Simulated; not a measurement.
# Collinear magnetic orders of TiAu, part 2 of 2

Wanted: the moments of TiAu and the energy of each order that was tried.

Plane-wave spin-polarised DFT; first run at PBEsol; each input names its own settings.

So far, largest site moment (μB): step 2 (order 1, typed as ferro ++) 0.610; step 4 (order 3, typed as antiferro q=(0,1/2,0) +−+−) 0.512; step 5 (start 4: antiferro +−) 0.610.

In doubt: couplings from runs with rigid moments are approximate, which bears on exchange couplings and what follows from them.

### Step 6. Order 5, typed as antiferro q=(1/2,1/2,0) +−+−

Level of this step: PBEsol; plane-wave spin-polarised DFT, collinear, default PAW files, self-consistent single point.

The cell is doubled to 8 atoms to hold this order.

Input file input.yaml:

```yaml
crystal:
  lattice:
    - [9.23014274, 0.0, 0.0]
    - [4.61507137, 2.9551944, 0.0]
    - [0.0, 0.0, 4.947513]
  atoms:
    - { symbol: Ti, position: [0.125, 0.0, 0.82019051], spin: 1.0 }
    - { symbol: Ti, position: [0.625, 0.0, 0.82019051], spin: -1.0 }
    - { symbol: Ti, position: [0.375, 0.0, 0.17980949], spin: 1.0 }
    - { symbol: Ti, position: [0.875, 0.0, 0.17980949], spin: -1.0 }
    - { symbol: Au, position: [0.875, 0.5, 0.32411048] }
    - { symbol: Au, position: [0.375, 0.5, 0.32411048] }
    - { symbol: Au, position: [0.125, 0.5, 0.67588952] }
    - { symbol: Au, position: [0.625, 0.5, 0.67588952] }
magnetization:
  spin_polarized: true
kpoints:
  mp_grid: { grid: [9, 18, 9] }
hamiltonian:
  xc: pbesol
scf:
  occupations: { method: fermi_dirac, width: 0.1 }
checkpoint:
  write: ground.run
  compress: false
  write_wavefunctions: false
  write_every: 100000
```

Run with:

```bash
$ dft run input.yaml --threads 4 --pin off --max-ram 8192MiB --backend cpu --events-out ev --progress --plain --runs-dir out
```

Numbers of over 12 decimals in the logs are rounded to 6 here.

Output:

```text
[...]
Crystal: 8 atoms, lattice volume = 134.953 Å³
Basis set: ecut = 420 eV, 2647 PW (Γ)
Bands: 77, of which v1, the nominal top of the filled ones, is band 62 counted from 1 (61 counted from 0)
Symmetry: 4 space group operations
[...]
k-points: 410 of 1458
[...]
Starting moments: Σ|m| = 4 μB on 4 of 8 sites
[...]
Per-site moments (μB) at R_I (Å): [(0.214303, 1.168017), (-0.214303, 1.168017), (0.214303, 1.168017), (-0.214303, 1.168017), (1.2556702614589692e-17, 1.168017), (1.1761964025660994e-17, 1.168017), (-2.4282216099377924e-17, 1.168017), (3.14893580584912e-17, 1.168017)]
Free energy (F): -61927.438072 eV
[...]
Internal energy: -61927.093970 eV  (E = F + TS)
E sigma→0 (E₀):  -61927.266021 eV
Entropy (-TS):   -0.344102 eV (-43.013 meV/atom)
Fermi energy:    17.519173 eV
[...]
[key lines of the parts left out:]
SCF converged after 14 iterations
Magnetization: 0.0000 μB (62.0000 up, 62.0000 down)
```

The job ended after 3.1 min (4 threads of Intel Xeon Platinum 8259CL at 2.50GHz (Skylake/Cascade Lake), shared host; peak memory 4.4 GiB).

The run ends antiferromagnetic, with moments up to 0.214 μB, 7.92 meV an atom above the first run in free energy.

### Step 7. Start 6: antiferro q=(0,0,1/2) +−−+

The cell is doubled to 8 atoms to hold this order.

This run holds the same structure in another cell (a 9.230 → 4.615 Å, b 5.480 → 2.955 Å, c 4.948 → 9.895 Å, γ 32.6 → 90.0°).

input.yaml, the sections that differ from step 6:

```yaml
crystal:
  lattice:
    - [4.61507137, 0.0, 0.0]
    - [0.0, 2.9551944, 0.0]
    - [0.0, 0.0, 9.895026]
  atoms:
    - { symbol: Ti, position: [0.25, 0.0, 0.410095255], spin: 1.0 }
    - { symbol: Ti, position: [0.25, 0.0, 0.910095255], spin: -1.0 }
    - { symbol: Ti, position: [0.75, 0.0, 0.089904745], spin: -1.0 }
    - { symbol: Ti, position: [0.75, 0.0, 0.589904745], spin: 1.0 }
    - { symbol: Au, position: [0.25, 0.5, 0.16205524] }
    - { symbol: Au, position: [0.25, 0.5, 0.66205524] }
    - { symbol: Au, position: [0.75, 0.5, 0.33794476] }
    - { symbol: Au, position: [0.75, 0.5, 0.83794476] }
kpoints:
  mp_grid: { grid: [10, 16, 5] }
# magnetization, hamiltonian, scf, checkpoint: as in step 6
```

Output:

```text
[...]
Crystal: 8 atoms, lattice volume = 134.953 Å³
Basis set: ecut = 420 eV, 2611 PW (Γ)
Bands: 77, of which v1, the nominal top of the filled ones, is band 62 counted from 1 (61 counted from 0)
Symmetry: 8 space group operations
[...]
k-points: 162 of 800
[...]
Starting moments: Σ|m| = 4 μB on 4 of 8 sites
[...]
Per-site moments (μB) at R_I (Å): [(0.704457, 1.168017), (-0.704457, 1.168017), (-0.704457, 1.168017), (0.704457, 1.168017), (-0.023627, 1.168017), (0.023627, 1.168017), (0.023627, 1.168017), (-0.023627, 1.168017)]
Free energy (F): -61927.525081 eV
[...]
Internal energy: -61927.278927 eV  (E = F + TS)
E sigma→0 (E₀):  -61927.402004 eV
Entropy (-TS):   -0.246154 eV (-30.769 meV/atom)
Fermi energy:    17.529809 eV
[...]
[key lines of the parts left out:]
SCF converged after 13 iterations
Magnetization: 0.0000 μB (62.0000 up, 62.0000 down)
```

The job ended after 63 s (4 threads; peak memory 2.1 GiB).

The run ends antiferromagnetic, with moments up to 0.704 μB, 2.96 meV an atom below the first run in free energy.

### Step 8. Energies of the orders

Lowest of the starts tried; no proof of the ground state; «order kept» is no where a typed moment turned over or fell under 0.15 μB. Ranking, by row:

```csv
typed order,final state,order kept,energy over the lowest (meV an atom),energy (meV a magnetic atom),largest moment (μB),net moment (μB a cell),atoms
"antiferro q=(0,0,1/2) +--+",antiferromagnetic,yes,0,0,0.704,0,8
"antiferro q=(0,1/2,0) +-+-",antiferromagnetic,yes,2.537,5.075,0.512,0,8
ferro ++,ferromagnetic,yes,2.957,5.914,0.61,1.537,4
antiferro +-,ferromagnetic,no,2.957,5.914,0.61,1.537,4
"antiferro q=(1/2,1/2,0) +-+-",antiferromagnetic,yes,10.88,21.75,0.214,0,8
```

### Step 9. Against a Heisenberg model

Couplings from a run on the lowest state (rigid moments), for some of the shells:

```csv
pair,distance (Å),mean J (meV),range within the shell (meV)
Ti–Ti,2.91,20.4,0
Ti–Ti,2.96,7.84,0
Ti–Ti,3.92,-0.380,0
Ti–Ti,4.15,-1.19,0
Ti–Ti,4.62,0.610,0
Ti–Ti,4.91,-0.192,0
Ti–Ti,4.95,-0.341,0
Ti–Ti,5.48,-0.117,0
Ti–Ti,5.91,-3.14,0
```

With E = −Σ J e·e over ordered pairs, summed pair by pair out to 9.25 Å, the orders cost (meV a magnetic atom):

```csv
typed order,self-consistent,from the couplings
"antiferro q=(0,0,1/2) +--+",0.0,0.0
"antiferro q=(0,1/2,0) +-+-",5.1,23.4
ferro ++,5.9,6.2
"antiferro q=(1/2,1/2,0) +-+-",21.8,72.4
```

### Step 10. Summary of results

* lowest state found: antiferromagnetic (typed antiferro q=(0,0,1/2) +−−+)
* largest site moment in that state: 0.704 μB
* net moment a cell in that state: 0 μB
* next state: antiferromagnetic, 5.07 meV a magnetic atom higher

**Reading.** Of the runs that finished, the antiferromagnetic state from the start «antiferro q=(0,0,1/2) +−−+» lies lowest, with moments up to 0.704 μB, 5.1 meV a magnetic atom below the next, another antiferromagnetic state. 1 of 5 starts lost or turned typed moments, so their energies belong to the state reached, not the one typed. A coupling run on the lowest state with moments reads a negative rotation (-18 meV a cell at q = (0.00, 0.19, 0.00) of its cell, a point of a coarse mesh), so another order, collinear or not, may lie lower; for orders in the ranking the self-consistent energies outweigh this reading. The couplings rank the orders otherwise than the self-consistent runs; why was not tested. Not in the ranking, since the run did not finish: «antiferro q=(0,1/2,0) +−−+». These are free energies at a smearing of 0.1 eV.

What this leaves open: The k meshes of the cells are not all equivalent, which blurs small differences. Only free energies at a smearing of 0.1 eV are compared; with states at the Fermi level the differences shift at zero width. Only the starts of this study were tried; further patterns, canted and longer-period orders are not in the ranking. Computed site moments are spin alone, inside a sphere; measured ones hold the orbital part as well. The cell is a computed entry of a database, at its computed volume; whether it is the phase that this substance takes at low temperature was not checked, so the results belong to this structure alone.

Calculation against experiment:

| quantity | measured | PBEsol |
| --- | --- | --- |
| moment (Ti) (μB) | 0.15 | 0.70 (+369.6 %) |

Measured values from arxiv:1409.0811 (2014).

**Verdict.** The moment is off by +369.6 %: a clear miss. No cell relaxation is part of this session.

[Logs and program files are shortened in this print: banners, set-up blocks, solver, clock and traceback lines can be left out without a mark of their own.]

[Logs are printed without paths, hosts, clocks, repeated set-up lines and the standing remarks that a program may print on its own settings, such as how far it seeks lower states.]

[Hosts, paths, dates, database ids (printed as entryN), source tags and the programs' standing remarks are cut or masked in the printed files.]

[Where a cell is said to come from a database of computed structures, the database is the Materials Project.]
